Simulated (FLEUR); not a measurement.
**Collinear magnetic orders of Fe2B with FLEUR**

A self-consistent run ends on one state, which hangs on the start. Several orders of Fe2B are started in FLEUR and their energies compared.

Method: PBE; all-electron FLAPW, Dirac cores, scalar-relativistic bands, in FLEUR MaX-R8.1.

**What experiment says.**

“Structural transformation and magnetic properties of (Fe0.7Co0.3)2B alloys doped with 5d elements: A combined first-principles and experimental study” (2021, arxiv:2104.13724) quotes from earlier work for Fe2B, tetragonal CuAl2-type (quoted from earlier experiment): moment (total moment per 3d atom) about 1.9 μB [rounded literature value quoted in introduction; per 3d atom, temperature not stated].

The database entry behind the starting cell differs from later determinations by our own check (0.1 to 0.3 % short, probably kX units), so it need not match the best structure at ambient conditions.

### Step 1. The structure

Symmetry: I4/mcm, No. 140, tetragonal system. Conventional cell: a = 5.099 Å, b = 5.099 Å, c = 4.240 Å, α = 90.00°, β = 90.00°, γ = 90.00°. Fe has 4 B at 2.18 Å and 3 Fe at 2.41 to 2.43 Å nearest. Nearest to B lie 2 B at 2.12 Å and 8 Fe at 2.18 Å. Farther neighbours are not listed.

Coordinates:

```
Fe B
1.0
    -2.54950    2.54950    2.12000
     2.54950   -2.54950    2.12000
     2.54950    2.54950   -2.12000
Fe B
4 2
Direct
  0.16700 0.66700 0.83400
  0.33300 0.16700 0.50000
  0.83300 0.33300 0.16600
  0.66700 0.83300 0.50000
  0.75000 0.75000 0.00000
  0.25000 0.25000 0.00000
```

### Step 2. Start 1: ferro ++++

The parallel start is the test of whether parallel moments hold.

inpgen writes inp.xml from crystal.txt; cutoffs, mixing, functional, smearing and local orbitals are then set in the file. The k list default-1 (kpts.xml, not shown) is a Γ-centred 12×12×12 mesh; where the ranks do not divide the number of points, some are split in two of half the weight.

inp.xml reads:

```
<?xml version="1.0" encoding="UTF-8" standalone="no"?>
<fleurInput fleurInputVersion="0.39">
   <comment>
      Fe2B
   </comment>
   <calculationSetup>
      <cutoffs Kmax="4.0" Gmax="12.0" GmaxXC="12.0" numbands="0"/>
      <scfLoop itmax="90" minDistance="0.00002" maxIterBroyd="15" imix="Anderson" alpha="0.05" precondParam="0.0" spinf="2.0" sdNocoIR="T"/>
      <coreElectrons ctail="T" frcor="F" kcrel="0" coretail_lmax="0"/>
      <xcFunctional name="pbe" relativisticCorrections="F"/>
      <magnetism jspins="2"/>
      <soc l_soc="F" theta="0.0" phi="0.0" spav="F"/>
      <expertModes spex="0" secvar="F"/>
      <geometryOptimization l_f="F" forcealpha="1.0" forcemix="BFGS" epsdisp="0.00001" epsforce="0.00001"/>
      <ldaU l_linMix="F" mixParam="0.05" spinf="1.0"/>
   </calculationSetup>
   <cell>
      <bzIntegration valenceElectrons="70.0" mode="hist" fermiSmearingEnergy="0.00367493">
         <kPointListSelection listName="default-1"/>
         <xi:include xmlns:xi="http://www.w3.org/2001/XInclude" href="kpts.xml"> </xi:include>
      </bzIntegration>
      <xi:include xmlns:xi="http://www.w3.org/2001/XInclude" href="sym.xml"> </xi:include>
      <bulkLattice scale="1.0">
         <bravaisMatrix>
            <row-1>   -4.8178567546676998     4.8178567546676998     4.0062193841519997</row-1>
            <row-2>    4.8178567546676998    -4.8178567546676998     4.0062193841519997</row-2>
            <row-3>    4.8178567546676998     4.8178567546676998    -4.0062193841519997</row-3>
         </bravaisMatrix>
      </bulkLattice>
   </cell>
   <atomSpecies>
      <species name="Iron (Fe) 2.801" element="Fe" atomicNumber="26">
         <mtSphere radius="2.05" gridPoints="677" logIncrement="0.018"/>
         <atomicCutoffs lmax="8" lnonsphr="6"/>
         <electronConfig flipSpins="F">
            <coreConfig>(1s1/2) (2s1/2) (2p1/2) (2p3/2)</coreConfig>
            <valenceConfig>(3s1/2) (3p1/2) (3p3/2) (4s1/2) (3d3/2) (3d5/2)</valenceConfig>
            <stateOccupation state="(3d3/2)" spinUp="1.4005" spinDown="0.9995"/>
            <stateOccupation state="(3d5/2)" spinUp="3.0" spinDown="0.6"/>
         </electronConfig>
         <energyParameters s="4" p="4" d="3" f="4"/>
         <lo type="SCLO" l="0" n="3" eDeriv="0"/>
         <lo type="SCLO" l="1" n="3" eDeriv="0"/>
      </species>
      <species name="Boron (B)" element="B" atomicNumber="5">
         <mtSphere radius="1.95" gridPoints="645" logIncrement="0.016"/>
         <atomicCutoffs lmax="8" lnonsphr="6"/>
         <electronConfig flipSpins="F">
            <coreConfig>(1s1/2)</coreConfig>
            <valenceConfig>(2s1/2) (2p1/2) (2p3/2)</valenceConfig>
            <stateOccupation state="(2p1/2)" spinUp="0.166667" spinDown="0.166667"/>
            <stateOccupation state="(2p3/2)" spinUp="0.333333" spinDown="0.333333"/>
         </electronConfig>
         <energyParameters s="2" p="2" d="3" f="4"/>
      </species>
   </atomSpecies>
   <atomGroups>
      <atomGroup species="Iron (Fe) 2.801">
         <relPos label="                   1">.1670000000 -.3330000000 -.1660000000</relPos>
         <relPos label="                   2">.3330000000 .1670000000 1.000/2.000</relPos>
         <relPos label="                   3">-.1670000000 .3330000000 .1660000000</relPos>
         <relPos label="                   4">-.3330000000 -.1670000000 1.000/2.000</relPos>
         <force calculate="T" relaxXYZ="TTT"/>
      </atomGroup>
      <atomGroup species="Boron (B)">
         <relPos label="                   5">-1.000/4.000 -1.000/4.000 .0000000000</relPos>
         <relPos label="                   6">1.000/4.000 1.000/4.000 .0000000000</relPos>
         <force calculate="T" relaxXYZ="TTT"/>
      </atomGroup>
   </atomGroups>
   <output dos="F" band="F" slice="F">
      <bandDOS minEnergy="-.5*Htr" maxEnergy="0.5*Htr" sigma="0.015" storeEVData="T"/>
      <plotting iplot="0" polar="F">
         <plot TwoD="T" vec1="  1.0  0.0  0.0" vec2="  0.0  1.0  0.0" vec3="  0.0  0.0  1.0" zero="  0.0  0.0  0.0" file="plot"/>
      </plotting>
      <moessbauerParams electricFieldGradient="F" isomerShift="F" coreHyperfine="F" valenceHyperfine="F"/>
   </output>
</fleurInput>
```

crystal.txt reads:

```
Fe2B
&input film=F cartesian=F /
-2.54950000000  2.54950000000  2.12000000000
2.54950000000  -2.54950000000  2.12000000000
2.54950000000  2.54950000000  -2.12000000000
1.8897261246
1.0 1.0 1.0

6
26 0.16700000000  0.66700000000  0.83400000000 : 2.801
26 0.33300000000  0.16700000000  0.50000000000 : 2.801
26 0.83300000000  0.33300000000  0.16600000000 : 2.801
26 0.66700000000  0.83300000000  0.50000000000 : 2.801
5 0.75000000000  0.75000000000  0.00000000000
5 0.25000000000  0.25000000000  0.00000000000

&kpt div1=12 div2=12 div3=12 gamma=T /
```

Run with:

```sh
$ OMP_NUM_THREADS=1 inpgen -f crystal.txt > inpgen.log  # inp.xml is then edited as shown
$ OMP_NUM_THREADS=1 mpirun -n 4 fleur_MPI > fleur.log
```

Output:

```text
Welcome to FLEUR        (www.flapw.de)
      MaX-Release 8.1          (www.max-centre.eu)

 ========== k-point set info ==========
 Selected k-point list: default-1
 k-point list type: mesh
 0 x 0 x 0
 Number of k points: 164

 ------------Calculation Setup---------------------------
 Number of MPI-tasks      :            4
 Number of PE/node        :            4
 Number of OMP-threads    :            1
 k-points in parallel     :            4
 pe's per k-point         :            1
 No of k-point loops      :           41
 Eigenvalue solver        :       lapack
 Number of basis functions:          457
 Approximate size of matrices (H+S) per k-point:         0.003 GB
 --------------------------------------------------------
Nuclear radius smaller than smallest radial mesh point for atom type 2 -- skipping its core isomer shift
 Iteration:     1   Distance:      19.25547556 me/bohr^3
Nuclear radius smaller than smallest radial mesh point for atom type 2 -- skipping its core isomer shift
 Iteration:     2   Distance:      15.12001650 me/bohr^3
Nuclear radius smaller than smallest radial mesh point for atom type 2 -- skipping its core isomer shift
 Iteration:     3   Distance:       9.14358266 me/bohr^3
Nuclear radius smaller than smallest radial mesh point for atom type 2 -- skipping its core isomer shift
 Iteration:     4   Distance:       9.21449576 me/bohr^3
Nuclear radius smaller than smallest radial mesh point for atom type 2 -- skipping its core isomer shift
 Iteration:     5   Distance:       4.01101139 me/bohr^3
Nuclear radius smaller than smallest radial mesh point for atom type 2 -- skipping its core isomer shift
 Iteration:     6   Distance:       3.37668435 me/bohr^3
Nuclear radius smaller than smallest radial mesh point for atom type 2 -- skipping its core isomer shift
 Iteration:     7   Distance:       2.10409052 me/bohr^3
Nuclear radius smaller than smallest radial mesh point for atom type 2 -- skipping its core isomer shift
 Iteration:     8   Distance:       1.54692446 me/bohr^3
Nuclear radius smaller than smallest radial mesh point for atom type 2 -- skipping its core isomer shift
 Iteration:     9   Distance:       1.39646731 me/bohr^3
Nuclear radius smaller than smallest radial mesh point for atom type 2 -- skipping its core isomer shift
 Iteration:    10   Distance:       0.70030346 me/bohr^3
Nuclear radius smaller than smallest radial mesh point for atom type 2 -- skipping its core isomer shift
 Iteration:    11   Distance:       0.52083550 me/bohr^3
Nuclear radius smaller than smallest radial mesh point for atom type 2 -- skipping its core isomer shift
 Iteration:    12   Distance:       0.11613680 me/bohr^3
Nuclear radius smaller than smallest radial mesh point for atom type 2 -- skipping its core isomer shift
 Iteration:    13   Distance:       0.10384881 me/bohr^3
Nuclear radius smaller than smallest radial mesh point for atom type 2 -- skipping its core isomer shift
 Iteration:    14   Distance:       0.02801138 me/bohr^3
Nuclear radius smaller than smallest radial mesh point for atom type 2 -- skipping its core isomer shift
 Iteration:    15   Distance:       0.01499869 me/bohr^3
Nuclear radius smaller than smallest radial mesh point for atom type 2 -- skipping its core isomer shift
 Iteration:    16   Distance:       0.01453947 me/bohr^3
Nuclear radius smaller than smallest radial mesh point for atom type 2 -- skipping its core isomer shift
 Iteration:    17   Distance:       0.00419216 me/bohr^3
Nuclear radius smaller than smallest radial mesh point for atom type 2 -- skipping its core isomer shift
 Iteration:    18   Distance:       0.00231179 me/bohr^3
Nuclear radius smaller than smallest radial mesh point for atom type 2 -- skipping its core isomer shift
 Iteration:    19   Distance:       0.00235379 me/bohr^3
Nuclear radius smaller than smallest radial mesh point for atom type 2 -- skipping its core isomer shift
 Iteration:    20   Distance:       0.00216555 me/bohr^3
Nuclear radius smaller than smallest radial mesh point for atom type 2 -- skipping its core isomer shift
 Iteration:    21   Distance:       0.00098373 me/bohr^3
Nuclear radius smaller than smallest radial mesh point for atom type 2 -- skipping its core isomer shift
 Iteration:    22   Distance:       0.00022584 me/bohr^3
Nuclear radius smaller than smallest radial mesh point for atom type 2 -- skipping its core isomer shift
 Iteration:    23   Distance:       0.00024916 me/bohr^3
Nuclear radius smaller than smallest radial mesh point for atom type 2 -- skipping its core isomer shift
 Iteration:    24   Distance:       0.00004050 me/bohr^3
Nuclear radius smaller than smallest radial mesh point for atom type 2 -- skipping its core isomer shift
 Iteration:    25   Distance:       0.00001374 me/bohr^3

 ********************************************************************
 Run finished successfully
 Stop message:
   all done
 ********************************************************************

--- out.xml (last complete iteration) ---
<iteration numberForCurrentRun="   25" overallNumber="   25">
         <energyParameters units="Htr">
            <atomicEP atomType="1" spin="1" branch="4s" branchLowest="-2.78" branchHighest="2.76" value="0.2026514566"/>
            <atomicEP atomType="1" spin="1" branch="4p" branchLowest="-1.51" branchHighest="3.40" value="0.3276852646"/>
            <atomicEP atomType="1" spin="1" branch="3d" branchLowest="-9.99" branchHighest="0.55" value="0.3278067730"/>
            <atomicEP atomType="1" spin="1" branch="4f" branchLowest="-9.99" branchHighest="4.25" value="0.6354327354"/>
            <loAtomicEP atomType="1" spin="1" branch="3s" branchLowest="-29.45" branchHighest="-2.78" value="-2.8087837286"/>
            <loAtomicEP atomType="1" spin="1" branch="3p" branchLowest="-24.99" branchHighest="-1.51" value="-1.5617606658"/>
            <atomicEP atomType="2" spin="1" branch="2s" branchLowest="-5.95" branchHighest="1.27" value="0.1040954327"/>
            <atomicEP atomType="2" spin="1" branch="2p" branchLowest="-9.99" branchHighest="1.31" value="0.2819085901"/>
            <atomicEP atomType="2" spin="1" branch="3d" branchLowest="-9.99" branchHighest="3.57" value="0.5054585925"/>
            <atomicEP atomType="2" spin="1" branch="4f" branchLowest="-9.99" branchHighest="5.81" value="0.6664277059"/>
            <atomicEP atomType="1" spin="2" branch="4s" branchLowest="-2.70" branchHighest="2.82" value="0.2212752070"/>
            <atomicEP atomType="1" spin="2" branch="4p" branchLowest="-1.43" branchHighest="3.47" value="0.3440528430"/>
            <atomicEP atomType="1" spin="2" branch="3d" branchLowest="-9.99" branchHighest="0.64" value="0.3845528027"/>
            <atomicEP atomType="1" spin="2" branch="4f" branchLowest="-9.99" branchHighest="4.32" value="0.6499838196"/>
            <loAtomicEP atomType="1" spin="2" branch="3s" branchLowest="-29.42" branchHighest="-2.70" value="-2.7239548919"/>
            <loAtomicEP atomType="1" spin="2" branch="3p" branchLowest="-24.96" branchHighest="-1.43" value="-1.4790244150"/>
            <atomicEP atomType="2" spin="2" branch="2s" branchLowest="-5.96" branchHighest="1.25" value="0.0898484742"/>
            <atomicEP atomType="2" spin="2" branch="2p" branchLowest="-9.99" branchHighest="1.30" value="0.2680748783"/>
            <atomicEP atomType="2" spin="2" branch="3d" branchLowest="-9.99" branchHighest="3.55" value="0.4919400993"/>
            <atomicEP atomType="2" spin="2" branch="4f" branchLowest="-9.99" branchHighest="5.80" value="0.6529324754"/>
         </energyParameters>
         <bandgap value="0.0000564651" units="eV"/>
         <sumValenceSingleParticleEnergies value="-46.7798426968" units="Htr"/>
         <FermiEnergy value="0.4340396471" units="Htr"/>
         <valenceDensity>
            <mtCharges spin="1">
               <mtCharge atomType="1" total="8.1383574" s="1.1211756" p="3.1175296" d="3.8900963" f="0.0079842"/>
               <mtCharge atomType="2" total="1.1424189" s="0.4090113" p="0.6600779" d="0.0580902" f="0.0116383"/>
            </mtCharges>
            <mtCharges spin="2">
               <mtCharge atomType="1" total="6.1739670" s="1.1188645" p="3.1267523" d="1.9195704" f="0.0075444"/>
               <mtCharge atomType="2" total="1.2769523" s="0.4369193" p="0.7758240" d="0.0538806" f="0.0083704"/>
            </mtCharges>
            <spinDependentCharge spin="1" total="38.7420607" interstitial="3.9037934" mtSpheres="34.8382673"/>
            <spinDependentCharge spin="2" total="31.2579393" interstitial="4.0081665" mtSpheres="27.2497728"/>
            <totalCharge value="70.0000000000"/>
         </valenceDensity>
         <coreStates atomType="     1" atomicNumber=" 26" spin="1" kinEnergy="    574.6636975166" eigValSum="   -360.9011585326" lostElectrons=" 0.000000">
            <state n="1" l="0" j="0.5" energy="-256.4665435556" weight="1.0000000000"/>
            <state n="2" l="0" j="0.5" energy="-29.4535129060" weight="1.0000000000"/>
            <state n="2" l="1" j="0.5" energy="-25.2992014126" weight="1.0000000000"/>
            <state n="2" l="1" j="1.5" energy="-24.8409503292" weight="2.0000000000"/>
         </coreStates>
         <coreStates atomType="     1" atomicNumber=" 26" spin="2" kinEnergy="    575.0504520139" eigValSum="   -360.7782139917" lostElectrons=" 0.000000">
            <state n="1" l="0" j="0.5" energy="-256.4668405604" weight="1.0000000000"/>
            <state n="2" l="0" j="0.5" energy="-29.4157975157" weight="1.0000000000"/>
            <state n="2" l="1" j="0.5" energy="-25.2712452971" weight="1.0000000000"/>
            <state n="2" l="1" j="1.5" energy="-24.8121653092" weight="2.0000000000"/>
         </coreStates>
         <coreStates atomType="     2" atomicNumber="  5" spin="1" kinEnergy="     10.8517696983" eigValSum="     -5.9549161694" lostElectrons=" 0.000012">
            <state n="1" l="0" j="0.5" energy="-5.9549161694" weight="1.0000000000"/>
         </coreStates>
         <coreStates atomType="     2" atomicNumber="  5" spin="2" kinEnergy="     10.8484280124" eigValSum="     -5.9578105795" lostElectrons=" 0.000012">
            <state n="1" l="0" j="0.5" energy="-5.9578105795" weight="1.0000000000"/>
         </coreStates>
         <allElectronCharges>
            <spinDependentCharge spin="1" total="60.7420607" interstitial="3.9038164" mtSpheres="56.8382443"/>
            <spinDependentCharge spin="2" total="53.2579393" interstitial="4.0081897" mtSpheres="49.2497496"/>
            <totalCharge value="113.9999999919"/>
         </allElectronCharges>
         <magneticMomentsInMTSpheres units="muBohr">
            <globalMagMoment atomType="1" vec="0.00000   0.00000   1.96439"/>
            <localMagMoment atomType="1" vec="0.00000   0.00000   1.96439"/>
            <globalMagMoment atomType="2" vec="0.00000   0.00000  -0.13453"/>
            <localMagMoment atomType="2" vec="0.00000   0.00000  -0.13453"/>
         </magneticMomentsInMTSpheres>
         <moessbauerParams unitsHFF="kG" unitsIS="e/bohr^3" unitsEFG="Htr/bohr^2">
         </moessbauerParams>
         <totalEnergy value="    -5140.9719045852" units="Htr">
            <sumOfEigenvalues value="    -2957.3227862916">
               <coreElectrons value="-2910.5429435949"/>
               <valenceElectrons value="-46.7798426968"/>
            </sumOfEigenvalues>
            <densityCoulombPotentialIntegral value="-7866.6881621303"/>
            <densityEffectivePotentialIntegral value="-8167.6869686474"/>
            <chargeDenXCDenIntegral value="-231.9693807757"/>
            <FockExchangeEnergyValence value="0.0000000000"/>
            <FockExchangeEnergyCore value="0.0000000000"/>
            <atomTypeDependentContributions atomType="1">
               <electronNucleiInteractionDifferentMTs value="6066.6786418990"/>
               <MadelungTerm value="-59.2834331643"/>
            </atomTypeDependentContributions>
            <atomTypeDependentContributions atomType="2">
               <electronNucleiInteractionDifferentMTs value="56.8309700955"/>
               <MadelungTerm value="-3.2295799412"/>
            </atomTypeDependentContributions>
            <tkbTimesEntropy value="0.0055643963"/>
            <freeEnergy value="-5140.9774689815"/>
            <extrapolationTo0K value="-5140.9746867834"/>
         </totalEnergy>
         <densityConvergence units="me/bohr^3">
            <chargeDensity spin="1" distance="0.0000066593"/>
            <chargeDensity spin="2" distance="0.0000089576"/>
            <overallChargeDensity distance="0.0000077630"/>
            <spinDensity distance="0.0000137442"/>
         </densityConvergence>
      </iteration>
```

Run time: 3.5 min. Hardware: 4 MPI ranks of Intel Xeon 6975P-C (Granite Rapids), shared host; peak memory 0.33 GiB.

Spin moment in the muffin-tin sphere by atom:

```csv
atom,spin moment in the muffin-tin sphere (μB)
Fe1,1.96
Fe2,1.96
Fe3,1.96
Fe4,1.96
B5,-0.13
B6,-0.13
```

Read from the output:

| Property | Result |
| --- | --- |
| free energy | -139893.1236 eV |
| program's band gap on this mesh (in a metal only a level spacing) | 5.65e-5 eV |
| magnetization | 7.484 μB |
| final state | ferromagnetic, with opposed induced moments |

After 25 cycles the largest moment stands at 1.96 μB.

(Continued in part 2 of 3.)

[Logs and program files are shortened in this print: banners, set-up blocks, solver, clock and traceback lines can be left out without a mark of their own.]

[Logs are printed without paths, hosts, clocks, repeated set-up lines and the standing remarks that a program may print on its own settings, such as how far it seeks lower states.]

[Hosts, paths, dates, database ids (printed as entryN), source tags and the programs' standing remarks are cut or masked in the printed files.]

[Where a cell is said to come from a database of computed structures, the database is the Materials Project.]
